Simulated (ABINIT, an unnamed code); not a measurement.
# BN (P6_3/mmc): response to strain, field and displacements, part 3 of 3

Wanted: the second derivatives of the energy of BN (P6_3/mmc) by strain, field and displacement.

ABINIT 10.8.3; DFT LDA, scalar-relativistic, plane waves, PseudoDojo norm-conserving pseudopotentials.

So far. Step 6 (Zone-centre response): The acoustic modes at Γ come out as far as 0.8 cm⁻¹ from zero, where they should vanish, a small numerical error; the Born charges miss their sum rule by 2.9e-4 e, which is good. Step 7 (Zone-centre analysis): The rule moves no optical mode by more than 0.1 cm⁻¹.

The database entry behind the starting cell differs from later determinations by our own check (about 0.3 % short, minor phase), so it need not match the best structure at ambient conditions.

**8. Finite strains in the unnamed code**

Finite strains of the cell give the same constants by another road.

This step: DFT LDA, scalar-relativistic, plane waves, PseudoDojo norm-conserving pseudopotentials (unnamed code).

input.yaml reads:

```yaml
crystal:
  lattice:
    - [2.4891452805, 0.0, 0.0]
    - [-1.2445726405, 2.1556630464, 0.0]
    - [0.0, 0.0, 6.4880434113]
  atoms:
    - { symbol: B, position: [0.3333333333, 0.6666666667, 0.25] }
    - { symbol: B, position: [0.6666666667, 0.3333333333, 0.75] }
    - { symbol: "N", position: [0.3333333333, 0.6666666667, 0.75] }
    - { symbol: "N", position: [0.6666666667, 0.3333333333, 0.25] }
kpoints:
  mp_grid: { grid: [9, 9, 4] }
hamiltonian:
  xc: lda
  pseudopotentials: { kind: nc, accuracy: standard }
scf:
  occupations: { method: fixed }
output:
  forces: true
  stress: true
  eigenvalues: true
basis:
  ecutwfc: 1197.301
elastic:
  mode: relaxed_ion
```

Started as:

```bash
$ dft run input.yaml --threads 8 --pin off --max-ram 16384MiB --backend cpu --events-out ev --progress --plain --runs-dir out
```

The log of the run:

```text
Engine: dft, aarch64-unknown-linux-gnu
Pseudopotentials: kind: nc
Pseudopotential: B, nc, valence charge 3, recommended cutoff 1034.032677 eV (normal), B.nc.paw (PseudoDojo's, or run here from an input of PseudoDojo's; its table is named by hamiltonian.pseudopotentials.accuracy)
Pseudopotential: N, nc, valence charge 5, recommended cutoff 1142.878222 eV (normal), N.nc.paw (PseudoDojo's, or run here from an input of PseudoDojo's; its table is named by hamiltonian.pseudopotentials.accuracy)
Functional definition: SPW92
  exchange = slater_x
  correlation = pw_c
Crystal: 4 atoms, lattice volume = 34.813 Å³
Basis set: ecut = 1197.301 eV, 3235 PW (Γ)
Bands: 12, of which v1, the nominal top of the filled ones, is band 8 counted from 1 (7 counted from 0)
Symmetry: 24 space group operations
Space group: P63/mmc (ITA 194), of the structure as read, at distance tolerance 3.3e-5 Å
k-points: 36 of 324
Non-local potential: B, projectors of the file, l = 0: 2, l = 1: 2
Non-local potential: N, projectors of the file, l = 0: 2, l = 1: 2
Initial density: superposition of atomic densities (chi_scale 0.1, normalization cell, long waves kept (reshape's long-wave potential 0.01 eV rms))
Initial wavefunctions: pseudopotential atomic-orbital guess
Functional: x = slater, c = lda
SCF iter   1: F=—  HF=-733.523738 eV  |F-HF|=—  |Δ(HF+E_count)|=         —  Δρ=1.58e-1  dr2=8.24e0  ethr=3.10e-3  ⟨swp⟩=5.6  Hψ=2559  notcnv=0  defer=71
preconditioner: auto → none  [insulator: Δε(μ)=5.880 eV  Ē_g=17.214 eV  n_scr=4 (ndim 8)  ℏωp=25.2 eV  f_vac=0.000  ε∞_Penn≈3.1]
SCF iter   2: F=—  HF=-730.743522 eV  |F-HF|=—  |Δ(HF+E_count)|=    2.78e0  Δρ=6.92e-2  dr2=9.17e-1  ethr=3.10e-3  ⟨swp⟩=4.1  Hψ=1377  notcnv=0  defer=68
SCF iter   3: F=—  HF=-730.458990 eV  |F-HF|=—  |Δ(HF+E_count)|=   2.85e-1  Δρ=2.20e-2  dr2=9.83e-2  ethr=3.10e-3  ⟨swp⟩=3.2  Hψ=986  notcnv=0  defer=71
SCF iter   4: F=—  HF=-730.430559 eV  |F-HF|=—  |Δ(HF+E_count)|=   2.84e-2  Δρ=8.03e-3  dr2=1.23e-2  ethr=6.14e-4  ⟨swp⟩=2.2  Hψ=645  notcnv=0  defer=72
SCF iter   5: F=—  HF=-730.427296 eV  |F-HF|=—  |Δ(HF+E_count)|=   3.26e-3  Δρ=1.07e-3  dr2=2.19e-4  ethr=7.71e-5  ⟨swp⟩=3.5  Hψ=817  notcnv=0  defer=72
SCF iter   6: F=—  HF=-730.427247 eV  |F-HF|=—  |Δ(HF+E_count)|=   4.94e-5  Δρ=1.21e-4  dr2=2.94e-6  ethr=1.37e-6  ⟨swp⟩=2.2  Hψ=715  notcnv=0  defer=72
SCF iter   7: F=—  HF=-730.427247 eV  |F-HF|=—  |Δ(HF+E_count)|=   7.56e-8  Δρ=7.13e-6  dr2=6.59e-9  ethr=1.84e-8  ⟨swp⟩=2.3  Hψ=702  notcnv=0  defer=71
SCF iter   8: F=—  HF=-730.427148 eV  |F-HF|=—  |Δ(HF+E_count)|=   9.86e-5  Δρ=8.67e-7  dr2=1.25e-10  ethr=4.12e-11  ⟨swp⟩=2.4  Hψ=743  notcnv=0  defer=51
SCF iter   9: F=—  HF=-730.427148 eV  |F-HF|=—  |Δ(HF+E_count)|=  2.74e-11  Δρ=7.73e-8  dr2=7.73e-13  ethr=7.79e-13 (applied; sched 1.00e-12)  ⟨swp⟩=2.3  Hψ=717  notcnv=0  defer=51
SCF iter  10: F=-730.427148 eV  HF=-730.427148 eV  |F-HF|=0.00e0  |Δ(HF+E_count)|=  1.14e-13  Δρ=1.57e-8  dr2=2.63e-14  ethr=1.00e-12  ⟨swp⟩=9.4  Hψ=2879  notcnv=0
SCF 1 converged in 10 iterations: F = -730.427148 eV  dr2 = 2.63e-14
Crystal: 4 atoms, lattice volume = 34.674 Å³
Basis set: ecut = 1197.301 eV, 3203 PW (Γ)
Symmetry: 8 space group operations
k-points: 75 of 324
Initial density: handed on by an earlier stage of this run
Initial wavefunctions: pseudopotential atomic-orbital guess (no wavefunctions were taken with the density)
iter 1 solved again at ethr=1.63e-5 eV; its pass at ethr=3.10e-3 eV (dr2=2.61e-3 eV) is discarded
SCF iter   1: F=—  HF=-730.426725 eV  |F-HF|=—  |Δ(HF+E_count)|=         —  Δρ=3.62e-3  dr2=2.70e-3  ethr=1.63e-5  ⟨swp⟩=2.4  Hψ=7326  notcnv=0  defer=150
preconditioner: auto → none  [insulator: Δε(μ)=4.222 eV  Ē_g=15.879 eV  n_scr=4 (ndim 8)  ℏωp=25.2 eV  f_vac=0.008  ε∞_Penn≈3.5]
SCF iter   2: F=—  HF=-730.425702 eV  |F-HF|=—  |Δ(HF+E_count)|=   1.02e-3  Δρ=1.16e-3  dr2=3.21e-4  ethr=1.63e-5  ⟨swp⟩=2.2  Hψ=1579  notcnv=0  defer=150
SCF iter   3: F=—  HF=-730.425584 eV  |F-HF|=—  |Δ(HF+E_count)|=   1.19e-4  Δρ=5.04e-4  dr2=4.05e-5  ethr=2.00e-6  ⟨swp⟩=2.3  Hψ=1493  notcnv=0  defer=145
SCF iter   4: F=—  HF=-730.425566 eV  |F-HF|=—  |Δ(HF+E_count)|=   1.75e-5  Δρ=5.55e-5  dr2=3.98e-7  ethr=2.53e-7  ⟨swp⟩=2.4  Hψ=1495  notcnv=0  defer=88
SCF iter   5: F=—  HF=-730.425467 eV  |F-HF|=—  |Δ(HF+E_count)|=   9.93e-5  Δρ=7.93e-6  dr2=5.56e-9  ethr=2.49e-9  ⟨swp⟩=2.5  Hψ=1445  notcnv=0  defer=37
SCF iter   6: F=—  HF=-730.425467 eV  |F-HF|=—  |Δ(HF+E_count)|=   1.24e-9  Δρ=7.09e-7  dr2=6.18e-11  ethr=3.48e-11  ⟨swp⟩=2.5  Hψ=1504  notcnv=0  defer=37
SCF iter   7: F=—  HF=-730.425467 eV  |F-HF|=—  |Δ(HF+E_count)|=  1.57e-11  Δρ=1.16e-7  dr2=1.00e-12  ethr=3.86e-13 (applied; sched 1.00e-12)  ⟨swp⟩=2.5  Hψ=1482  notcnv=0  defer=37
SCF iter   8: F=-730.425467 eV  HF=-730.425467 eV  |F-HF|=1.14e-13  |Δ(HF+E_count)|=  1.14e-13  Δρ=8.62e-9  dr2=7.85e-15  ethr=1.00e-12  ⟨swp⟩=5.1  Hψ=3557  notcnv=0
SCF 2 converged in 8 iterations: F = -730.425467 eV  dr2 = 7.85e-15
relax step   1: F+E_penalty+E_count = -730.42546676 eV  Δ(F+E_penalty+E_count) = +0.000e0 eV  max|allowed force component| = 5.692e-2 eV/Å  Δτ_max = 0.0000 Å  (8 SCF iters, accepted)
Initial wavefunctions: those handed on with the density
iter 1 solved again at ethr=1.29e-6 eV; its pass at ethr=3.10e-3 eV (dr2=2.06e-4 eV) is discarded
SCF iter   1: F=—  HF=-730.425693 eV  |F-HF|=—  |Δ(HF+E_count)|=         —  Δρ=1.28e-3  dr2=2.29e-4  ethr=1.29e-6  ⟨swp⟩=2.3  Hψ=5594  notcnv=0  defer=149
preconditioner: auto → none  [insulator: Δε(μ)=4.260 eV  Ē_g=15.882 eV  n_scr=4 (ndim 8)  ℏωp=25.2 eV  f_vac=0.008  ε∞_Penn≈3.5]
SCF iter   2: F=—  HF=-730.425624 eV  |F-HF|=—  |Δ(HF+E_count)|=   6.92e-5  Δρ=5.78e-4  dr2=3.83e-5  ethr=1.29e-6  ⟨swp⟩=1.4  Hψ=1024  notcnv=0  defer=142
SCF iter   3: F=—  HF=-730.425615 eV  |F-HF|=—  |Δ(HF+E_count)|=   8.21e-6  Δρ=5.90e-5  dr2=4.30e-7  ethr=2.39e-7  ⟨swp⟩=2.4  Hψ=1524  notcnv=0  defer=131
SCF iter   4: F=—  HF=-730.425515 eV  |F-HF|=—  |Δ(HF+E_count)|=   1.01e-4  Δρ=2.90e-5  dr2=2.17e-7  ethr=2.69e-9  ⟨swp⟩=2.1  Hψ=1536  notcnv=0  defer=112
SCF iter   5: F=—  HF=-730.425515 eV  |F-HF|=—  |Δ(HF+E_count)|=   6.74e-8  Δρ=7.25e-6  dr2=7.87e-9  ethr=1.36e-9  ⟨swp⟩=2.2  Hψ=1458  notcnv=0  defer=112
SCF iter   6: F=—  HF=-730.425515 eV  |F-HF|=—  |Δ(HF+E_count)|=   2.47e-9  Δρ=2.34e-6  dr2=1.29e-9  ethr=4.92e-11  ⟨swp⟩=2.0  Hψ=1505  notcnv=0  defer=112
SCF iter   7: F=—  HF=-730.425515 eV  |F-HF|=—  |Δ(HF+E_count)|=  5.99e-10  Δρ=5.11e-7  dr2=5.88e-11  ethr=8.08e-12  ⟨swp⟩=2.5  Hψ=1477  notcnv=0  defer=112
[...]
SCF iter   2: F=-730.427146 eV  HF=-730.427146 eV  |F-HF|=1.14e-13  |Δ(HF+E_count)|=    0.00e0  Δρ=5.78e-9  dr2=1.29e-14  ethr=1.00e-12  ⟨swp⟩=5.1  Hψ=4462  notcnv=0
SCF 28 converged in 2 iterations: F = -730.427146 eV  dr2 = 1.29e-14
iter 1 solved again at ethr=2.25e-6 eV; its pass at ethr=3.10e-3 eV (dr2=3.60e-4 eV) is discarded
SCF iter   1: F=—  HF=-730.427384 eV  |F-HF|=—  |Δ(HF+E_count)|=         —  Δρ=1.44e-3  dr2=3.54e-4  ethr=2.25e-6  ⟨swp⟩=2.4  Hψ=9568  notcnv=0  defer=190
SCF iter   2: F=—  HF=-730.427263 eV  |F-HF|=—  |Δ(HF+E_count)|=   1.21e-4  Δρ=6.35e-4  dr2=6.95e-5  ethr=2.21e-6  ⟨swp⟩=1.0  Hψ=1140  notcnv=0  defer=189
SCF iter   3: F=—  HF=-730.427239 eV  |F-HF|=—  |Δ(HF+E_count)|=   2.38e-5  Δρ=5.79e-5  dr2=3.15e-7  ethr=4.34e-7  ⟨swp⟩=2.2  Hψ=1892  notcnv=0  defer=148
SCF iter   4: F=—  HF=-730.427139 eV  |F-HF|=—  |Δ(HF+E_count)|=   1.01e-4  Δρ=1.73e-5  dr2=6.50e-8  ethr=1.97e-9  ⟨swp⟩=2.0  Hψ=1888  notcnv=0  defer=103
SCF iter   5: F=—  HF=-730.427139 eV  |F-HF|=—  |Δ(HF+E_count)|=   2.02e-8  Δρ=6.46e-6  dr2=8.19e-9  ethr=4.06e-10  ⟨swp⟩=2.1  Hψ=1798  notcnv=0  defer=103
SCF iter   6: F=—  HF=-730.427139 eV  |F-HF|=—  |Δ(HF+E_count)|=   2.99e-9  Δρ=7.72e-7  dr2=1.02e-10  ethr=5.12e-11  ⟨swp⟩=2.7  Hψ=1900  notcnv=0  defer=103
SCF iter   7: F=—  HF=-730.427139 eV  |F-HF|=—  |Δ(HF+E_count)|=  2.96e-11  Δρ=9.14e-8  dr2=3.75e-12  ethr=6.38e-13 (applied; sched 1.00e-12)  ⟨swp⟩=2.8  Hψ=1963  notcnv=0  defer=103
SCF iter   8: F=—  HF=-730.427139 eV  |F-HF|=—  |Δ(HF+E_count)|=  7.96e-13  Δρ=3.68e-8  dr2=3.51e-13  ethr=2.34e-14 (applied; sched 1.00e-12)  ⟨swp⟩=2.6  Hψ=1756  notcnv=0  defer=103
SCF iter   9: F=-730.427139 eV  HF=-730.427139 eV  |F-HF|=2.27e-13  |Δ(HF+E_count)|=  2.27e-13  Δρ=2.02e-8  dr2=3.30e-14  ethr=1.00e-12  ⟨swp⟩=5.0  Hψ=4383  notcnv=0
SCF 29 converged in 9 iterations: F = -730.427139 eV  dr2 = 3.30e-14
relax step   1: F+E_penalty+E_count = -730.42713862 eV  Δ(F+E_penalty+E_count) = +0.000e0 eV  max|allowed force component| = 1.619e-5 eV/Å  Δτ_max = 0.0000 Å  (9 SCF iters, accepted)
iter 1 solved again at ethr=1.00e-12 eV; its pass at ethr=3.10e-3 eV (dr2=1.91e-11 eV) is discarded
SCF iter   1: F=—  HF=-730.427139 eV  |F-HF|=—  |Δ(HF+E_count)|=         —  Δρ=2.05e-8  dr2=3.44e-14  ethr=1.00e-12  ⟨swp⟩=2.6  Hψ=6842  notcnv=0  defer=43
SCF iter   2: F=-730.427139 eV  HF=-730.427139 eV  |F-HF|=2.27e-13  |Δ(HF+E_count)|=  3.41e-13  Δρ=9.58e-9  dr2=4.33e-15  ethr=1.00e-12  ⟨swp⟩=5.0  Hψ=4316  notcnv=0
SCF 30 converged in 2 iterations: F = -730.427139 eV  dr2 = 4.33e-15
SCF converged after 10 iterations
Free energy (F): -730.427148 eV
Harris-Foulkes:  -730.427148 eV  (|F-HF|=0.00e0)
Internal energy: -730.427148 eV  (E = F + TS)
E sigma→0 (E₀):  -730.427148 eV
Fermi energy:    4.798959 eV
--- Per-component energies (eV) ---
  E_band       = -36.861166
  E_kinetic    = 513.844783
  E_local      = -645.584567  (includes V_loc(G=0)·N_el)
  E_nonlocal   = -64.091504
  E_hartree    = 213.186762
  E_xc         = -234.930291
  E_vxc        = -267.403402  (∫ρ·V_xc dr)
  E_ewald      = -512.852332
  E_smearing   = -0.000000  (= −TS)
  E_closure    = 0.000000  (closes the sum)
  Σ components = -730.427148   (vs F -730.427148, Δ=0.00e0)
--- Forces (eV/Å), atoms counted from 1 ---
  atom   1  B      0.00000000    -0.00000000     0.00000000
  atom   2  B     -0.00000000     0.00000000     0.00000000
  atom   3  N      0.00000000    -0.00000000     0.00000000
  atom   4  N     -0.00000000     0.00000000     0.00000000
  max |Σ_I F_I| component: 1.48e-16 eV/Å
--- Stress (GPa, compression-positive) ---
        0.000355      -0.000000       0.000000
       -0.000000       0.000355       0.000000
        0.000000       0.000000       0.000690
  P = ⅓ Tr σ = 0.0005 GPa (0.005 kbar)
--- Band table (eV; the first three rows and the last of 36) ---
  k-point 0: bands = [... 4 lower, 3.4760, 3.4760, 3.5218, 3.5218, 9.9449, 15.1642, 16.4765, 16.4765]
  k-point 1: bands = [... 4 lower, 3.4827, 3.4827, 3.5150, 3.5150, 10.7117, 14.3292, 16.4980, 16.4980]
  k-point 2: bands = [... 4 lower, 3.4988, 3.4988, 3.4988, 3.4988, 12.4931, 12.4931, 16.5507, 16.5507]
  k-point 35: bands = [... 4 lower, -2.2865, -2.2865, 4.7990, 4.7990, 9.3658, 9.3658, 16.5196, 16.5196]
--- Elastic constants: 3 strain directions × 4 members + reference (group order 24) ---
  dense FFT box of the reference and of every strained cell: 30×30×75
  strains applied: 11, 33, 23; error gains: componentwise 1.00 (the most a stress slope's error grows in a printed constant), spectral 1.41 (1 for all six strains in a standard setting)
  C = ∂σ_k/∂η_j (tension-positive GPa; Voigt order 11 22 33 23 13 12):
       917.250    213.977      2.437      0.000      0.000     -0.000
       213.977    917.250      2.437      0.000      0.000      0.000
         2.436      2.436     28.316      0.000      0.000     -0.000
         0.000      0.000      0.000      5.514      0.000      0.000
         0.000      0.000      0.000     -0.000      5.514      0.000
         0.000      0.000     -0.000      0.000      0.000    351.637
  reference stress σ⁰ (GPa):     -0.000     -0.000     -0.001     -0.000     -0.000      0.000
  C* (energy form; C + prestress term) asymmetry max|C*_kj − C*_jk| = 1.408e-3 GPa — a small one proves nothing (zero by symmetry where the batch's group is 432, −43m or m−3m); a large one is finite-difference/SCF noise where every solve meets its electron count
  moduli (Voigt/Reuss/Hill, GPa): K = 255.61/27.18/141.40   G = 182.13/12.01/97.07   E = 236.98   ν = 0.221
  mechanically stable: yes (min eigenvalue of sym C = 5.51 GPa)
  strain η (Voigt 11):  stress-route row diagonal C_11 = 917.25 GPa, energy-path curvature d²(F+E_count+ΔE)/dδ²/Ω₀ = 917.25 GPa
    cells at ±δ against ±2δ: C11 917.26 and 917.28 GPa, apart by 0.00 % of the column's largest entry
         δ    σ_11 (GPa)             F (eV)   n_scf  n_hpsi   n_pw
    -4.000e-3      -3.7079        -730.4255426       2   10126   3286   relax 4 steps, max|allowed force component| 1.32e-5 eV/Å
    -2.000e-3      -1.8445        -730.4267481       2   10174   3292   relax 3 steps, max|allowed force component| 1.38e-6 eV/Å
     2.000e-3       1.8246        -730.4267509       2   10084   3314   relax 3 steps, max|allowed force component| 3.40e-7 eV/Å
     4.000e-3       3.6304        -730.4255647       2   10152   3314   relax 3 steps, max|allowed force component| 1.28e-6 eV/Å
  strain η (Voigt 33):  stress-route row diagonal C_33 = 28.32 GPa, energy-path curvature d²(F+E_count+ΔE)/dδ²/Ω₀ = 28.32 GPa
    cells at ±δ against ±2δ: C33 28.32 and 28.33 GPa, apart by 0.04 % of the column's largest entry
         δ    σ_33 (GPa)             F (eV)   n_scf  n_hpsi   n_pw
    -4.000e-3      -0.1172        -730.4270977       7    9014   3294   relax 0 steps, max|allowed force component| 4.45e-16 eV/Å
    -2.000e-3      -0.0581        -730.4271356       2    5927   3302   relax 0 steps, max|allowed force component| 7.96e-16 eV/Å
     2.000e-3       0.0552        -730.4271361       2    5761   3306   relax 0 steps, max|allowed force component| 2.59e-16 eV/Å
     4.000e-3       0.1095        -730.4270999       5    7247   3312   relax 0 steps, max|allowed force component| 1.48e-16 eV/Å
  strain η (Voigt 23):  stress-route row diagonal C_44 = 5.51 GPa, energy-path curvature d²(F+E_count+ΔE)/dδ²/Ω₀ = 5.51 GPa
    cells at ±δ against ±2δ: C44 5.51 and 5.51 GPa, apart by 0.06 % of the column's largest entry
         δ    σ_23 (GPa)             F (eV)   n_scf  n_hpsi   n_pw
    -4.000e-3      -0.0220        -730.4271386       2   12813   3300   relax 1 steps, max|allowed force component| 1.62e-5 eV/Å
    -2.000e-3      -0.0110        -730.4271457       2   12955   3304   relax 1 steps, max|allowed force component| 3.97e-6 eV/Å
     2.000e-3       0.0110        -730.4271457       2   12945   3304   relax 1 steps, max|allowed force component| 3.97e-6 eV/Å
     4.000e-3       0.0220        -730.4271386       2   12828   3300   relax 1 steps, max|allowed force component| 1.62e-5 eV/Å
```

It took 17 s on 8 threads of Arm Neoverse V2, shared host; peak memory 0.51 GiB; 2 min of CPU time.

Read from the output:

- pressure: 4.67e-4 GPa

The Voigt bulk modulus by finite strains is 255.6 GPa.

**9. Side by side**

The two runs side by side. Further quantities:

| quantity | ABINIT | unnamed code |
| --- | --- | --- |
| C11 (GPa) | 917.3 | 917.2 |
| C12 (GPa) | 214 | 214 |
| C13 (GPa) | 2.43 | 2.44 |
| C22 (GPa) | 917.3 | 917.2 |
| C23 (GPa) | 2.43 | 2.44 |
| C33 (GPa) | 28.31 | 28.32 |
| C44 (GPa) | 5.51 | 5.51 |
| C55 (GPa) | 5.51 | 5.51 |
| C66 (GPa) | 351.6 | 351.6 |

**10. Outcome**

```yaml
space_group_after_relaxation: P6_3/mmc
volume_per_atom: 8.70 Å³
highest_optical_zone_centre_mode_no_lo_to_term: 1386 cm⁻¹
lowest_optical_zone_centre_mode: 50.2 cm⁻¹
highest_mode_moved_by_the_lo_to_term: 1618 cm⁻¹
mean_high_frequency_dielectric_constant: 4.18
largest_born_charge_in_size_third_of_the_trace: 2.07 e
mean_static_dielectric_constant: 5.53
c11_c33_c44_c12_relaxed_ions: 917.3, 28.31, 5.51, 214.0 GPa
imaginary_optical_modes_at_the_zone_centre_no_q_mesh_in_this_session: none
```

BN (P6_3/mmc) has a bulk modulus of 255.6 GPa (Voigt mean, relaxed ions). With an inversion centre the piezoelectric tensor vanishes by symmetry. At the LDA level the optical modes of BN (P6_3/mmc) at the zone centre (no LO-TO term) run from 50 to 1386 cm⁻¹. Along the directions run, the highest mode that the macroscopic field moves lies at 1618 cm⁻¹. Lattice motion raises the mean dielectric constant from 4.176 to 5.526. Letting the ions relax under strain lowers the stiffness by up to 42 GPa. Strain response and finite strains agree within 0.0 % of the largest constant. These are harmonic frequencies at zero temperature: anharmonic shifts and linewidths and thermal expansion are left out.

[Host names and launcher messages were left out of these logs when they were recorded.]

[Logs are printed without paths, hosts, clocks, repeated set-up lines and the standing remarks that a program may print on its own settings, such as how far it seeks lower states.]

[Hosts, paths, dates, database ids (printed as entryN), source tags and the programs' standing remarks are cut or masked in the printed files.]
